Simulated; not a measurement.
# TaN (P-6m2): stress along the axis against strain, fitted and tested on a withheld row

System: TaN (P-6m2), 1 N and 1 Ta in the cell. From the study “TaN (P-6m2) under uniaxial strain along c”.

Method: DFT LDA, scalar-relativistic, plane waves, PAW; PAW set soft_1. Settings shared by all rows: cutoff 420 eV. Spin-orbit coupling is left out, which can matter for the heavy elements here. The PAW files were made for PBE; the program adapts parts of them to the functional of the run, but their partial waves stay those of PBE, an approximation that was not tested in this session. Only the zone centre was solved, so an instability at another wavevector cannot show here.

Stress is positive in compression; energies are extrapolated to zero smearing, and E0 is that at rest; the edges not held and the atoms are relaxed in each cell; all runs use 18×18×16 k points and Methfessel-Paxton smearing of 0.2 eV.

Results; the value marked ? is withheld:

```csv
strain (%),stress along the axis (GPa)
-4,36.68
-3,26.84
-2,17.46
-1,?
0,0.00
1,-8.12
2,-15.86
3,-23.23
4,-30.27
```

Q: Fit the rows given and predict the stress along the axis at strain = -1 %.

**Law.** Hooke's law makes the stress proportional to the strain at first, and higher-order elasticity bends the line, so a cubic is fitted; stress is positive in compression. In symbols, σ = c0 + c1 x + c2 x² + c3 x³, x in %, with stress along the axis in GPa.

**Fit.** Least squares on 8 rows gives c0 = -4.5789e-4, c1 = -8.3161, c2 = 0.20039 and c3 = -0.0032794.

```csv
strain (%),computed,fit,computed − fit
-4,36.68,36.680,0.000
-3,26.84,26.840,0.000
-2,17.46,17.460,0.000
0,0.00,0.000,0.000
1,-8.12,-8.119,-0.001
2,-15.86,-15.857,-0.003
3,-23.23,-23.234,0.004
4,-30.27,-30.268,-0.002
```

The slope at zero strain gives a Young’s modulus of −100 c1 = 832 GPa along c.

**Prediction.** At strain = -1 % the law predicts 8.519 GPa. The computed value is 8.52 GPa, within one unit of its last digit of the prediction. The row lies between fitted rows, so this is an interpolation. The miss is of the size of the rounding of the printed values.

Wall times in the study that this comes from, which may hold more runs than are used here (LDA, TaN, 2 atoms, cutoff 420 eV), all on 4 threads of Arm Neoverse V2, shared host:

| run | k-mesh | runs | wall time |
| --- | --- | --- | --- |
| cell relaxation | 9×9×8 | 1 | 2.5 s |
| cell relaxation | 18×18×14 | 1 | 7.4 s |
| cell relaxation | 18×18×16 | 9 | 7.8 to 32 s each |
| DFPT phonons | 18×18×16 | 9 | 19 to 20 s each |

[Logs are printed without paths, hosts, clocks, repeated set-up lines and the standing remarks that a program may print on its own settings, such as how far it seeks lower states.]

[Hosts, paths, dates, database ids (printed as entryN), source tags and the programs' standing remarks are cut or masked in the printed files.]
